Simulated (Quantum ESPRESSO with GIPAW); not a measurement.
# Solid-state NMR of BaGaBO3F2 by GIPAW

Wanted: NMR shieldings for each site of BaGaBO3F2.

Method: DFT, PBEsol, plane-wave PAW (pslibrary 1.0.0 recipes), scalar-relativistic, GIPAW; a patched development version of the program, in Quantum ESPRESSO with GIPAW 8.0dev (patched build).

**1. Starting point**

Symmetry: P6_3/m, No. 176, hexagonal system. Conventional cell: a = 4.907 Å, b = 4.907 Å, c = 9.620 Å, α = 90.00°, β = 90.00°, γ = 120.00°. Ba has 6 F at 2.87 Å and 6 O at 2.94 Å nearest. Nearest to Ga lie 3 O at 1.87 Å and 2 F at 1.97 Å. F has 1 Ga at 1.97 Å and 1 B at 2.84 Å and 3 Ba at 2.87 Å nearest. Nearest to O lie 1 B at 1.38 Å and 1 Ga at 1.87 Å and 2 Ba at 2.94 Å. Nearest to B lie 3 O at 1.38 Å. Farther neighbours and most contacts between anions are not listed.

The cell is an entry of the Crystallography Open Database; it need not be the form that is stable at ambient conditions.

This structure had its atoms relaxed beforehand (DFT, PBEsol, plane-wave PAW (pslibrary 1.0.0 recipes), Quantum ESPRESSO with GIPAW), starting from the database entry, since shieldings follow bond lengths closely.

**2. The SCF step**

First the ground state. The response equations take the occupied wavefunctions as exact, so conv_thr is set much tighter than for an energy. No empty states are asked for: the response is solved without them. The mesh has a spacing of 0.50 Å⁻¹ at most. The PAW files were made with ld1.x from the pslibrary 1.0.0 recipes, with GIPAW reconstruction switched on (the recipe of F slightly mended, as the packaged one fails to give a sound file).

scf.in

```
&control
  calculation = 'scf'
  prefix = 'x'
  outdir = './tmp/'
  pseudo_dir = './'
/
&system
  ibrav = 0
  nat = 16
  ntyp = 5
  ecutwfc = 70
  ecutrho = 420
  nbnd = 58
/
&electrons
  conv_thr = 1.0d-10
  mixing_beta = 0.7
  electron_maxstep = 100
/
ATOMIC_SPECIES
  Ba 137.327 Ba.pbesol-spn-kjpaw_psl.1.0.0-gipaw.UPF
  Ga 69.723 Ga.pbesol-dn-kjpaw_psl.1.0.0-gipaw.UPF
  F 18.998 F.pbesol-n-kjpaw_psl.1.0.0-gipaw.UPF
  O 15.999 O.pbesol-n-kjpaw_psl.1.0.0-gipaw.UPF
  B 10.810 B.pbesol-n-kjpaw_psl.1.0.0-gipaw.UPF
CELL_PARAMETERS angstrom
  4.90700000 0.00000000 0.00000000
  -2.45350000 4.24958666 0.00000000
  0.00000000 0.00000000 9.62000000
ATOMIC_POSITIONS crystal
  Ba 0.00000000 0.00000000 0.50000000
  Ba -0.00000000 -0.00000000 -0.00000000
  Ga 0.66666667 0.33333333 0.75000000
  Ga 0.33333333 0.66666667 0.25000000
  F 0.33333333 0.66666667 0.45500008
  F 0.66666667 0.33333333 0.95500008
  F 0.66666667 0.33333333 0.54499992
  F 0.33333333 0.66666667 0.04499992
  O 0.30740793 0.93436743 0.75000000
  O 0.93436743 0.62695950 0.25000000
  O 0.62695950 0.69259207 0.75000000
  O 0.69259207 0.06563257 0.25000000
  O 0.06563257 0.37304050 0.75000000
  O 0.37304050 0.30740793 0.25000000
  B 0.33333333 0.66666667 0.75000000
  B 0.66666667 0.33333333 0.25000000
K_POINTS automatic
  3 3 2 0 0 0
```

Started as:

```
$ mpirun -np 4 pw.x -nk 4 -in scf.in > scf.out
```

The log of the run:

```text
[...]
as large as its charge; the limit is 4.5
     Functions over the limit replaced by smooth ones with the moment of the charge, as mend_augmentation asks: 4
[...]
as large as its charge; the limit is 4.5
     Functions over the limit replaced by smooth ones with the moment of the charge, as mend_augmentation asks: 1
     This moves results (see INPUT_PW). Waves and levels in the save fit builds from 8.0dev_s219 on
     using ibrav=0 with symmetry is DISCOURAGED, use correct ibrav instead

     bravais-lattice index     =            0
     lattice parameter (alat)  =       9.2729  a.u.
     unit-cell volume          =    1353.7374 (a.u.)^3
     number of atoms/cell      =           16
     number of atomic types    =            5
     number of electrons       =       116.00
     number of Kohn-Sham states=           58
     kinetic-energy cutoff     =      70.0000  Ry
     charge density cutoff     =     420.0000  Ry
     scf convergence threshold =      1.0E-10
     mixing beta               =       0.7000
     number of iterations used =            8  plain     mixing
     Exchange-correlation= SLA-PW-PSX-PSC
                           (   1   4  10   8   0   0   0)
[...]
Ba               10.00   137.32700     Ba( 1.00)
     Ga               13.00    69.72300     Ga( 1.00)
     F                 7.00    18.99800     F ( 1.00)
     O                 6.00    15.99900     O ( 1.00)
     B                 3.00    10.81000     B ( 1.00)

     12 Sym. Ops., with inversion, found ( 6 have fractional translation)
[...]
number of k points=     6
[...]
Dense  grid:   196865 G-vectors     FFT dimensions: (  64,  64, 120)

     Smooth grid:   107179 G-vectors     FFT dimensions: (  50,  50, 100)

     Check: negative core charge=   -0.000001

     Initial potential from superposition of free atoms

     starting charge     115.9627, renormalised to     116.0000
     Starting wfcs are   76 randomized atomic wfcs

     Self-consistent Calculation

     iteration #  1     ecut=    70.00 Ry     beta= 0.70
     Davidson diagonalization with overlap
     ethr =  1.00E-02,  avg # of iterations =  2.0

     total energy              =   -1913.81969132 Ry
     estimated scf accuracy    <       2.98183984 Ry

     iteration #  2     ecut=    70.00 Ry     beta= 0.70
     Davidson diagonalization with overlap
     ethr =  2.57E-03,  avg # of iterations =  6.0

     total energy              =   -1915.13686979 Ry
     estimated scf accuracy    <       2.73129130 Ry

     iteration #  3     ecut=    70.00 Ry     beta= 0.70
     Davidson diagonalization with overlap
     ethr =  2.35E-03,  avg # of iterations =  2.0

     total energy              =   -1915.34465283 Ry
     estimated scf accuracy    <       0.39918938 Ry

[...]
total energy              =   -1915.76938458 Ry
[...]
iteration # 33     ecut=    70.00 Ry     beta= 0.70
     Davidson diagonalization with overlap
     ethr =  2.33E-13,  avg # of iterations =  7.2

     total energy              =   -1915.76938458 Ry
     estimated scf accuracy    <          2.0E-10 Ry

     iteration # 34     ecut=    70.00 Ry     beta= 0.70
     Davidson diagonalization with overlap
     ethr =  1.74E-13,  avg # of iterations =  2.8

     End of self-consistent calculation
     [one-electron energies left out]

!    total energy              =   -1915.76938458 Ry
     total all-electron energy =    -42097.761975 Ry
     estimated scf accuracy    <          9.8E-11 Ry

     The total energy is the sum of the following terms:
     one-electron contribution =    -399.06649315 Ry
     hartree contribution      =     291.46775470 Ry
     xc contribution           =    -205.08474422 Ry
     ewald contribution        =    -538.67271076 Ry
     one-center paw contrib.   =   -1064.41319114 Ry

     convergence has been achieved in  34 iterations
[...]
JOB DONE.
```

Run time: 4 min. Hardware: 4 MPI ranks of Arm Neoverse V1, shared host; peak memory 1.8 GiB; 16 min of CPU time.

It converged in 34 cycles to an estimated accuracy of 1e-10 Ry, on 6 irreducible k-points.

[end of part 1 of 2]

[Banner, clock, file and message-heading lines were taken out of the pw.x and gipaw.x logs.]

[Logs are printed without paths, hosts, clocks, repeated set-up lines and the standing remarks that a program may print on its own settings, such as how far it seeks lower states.]

[Hosts, paths, dates, database ids (printed as entryN), source tags and the programs' standing remarks are cut or masked in the printed files.]

[Where no reference line passes its bar on scatter, no shift is given, so a measured shift of this compound may stand uncompared.]
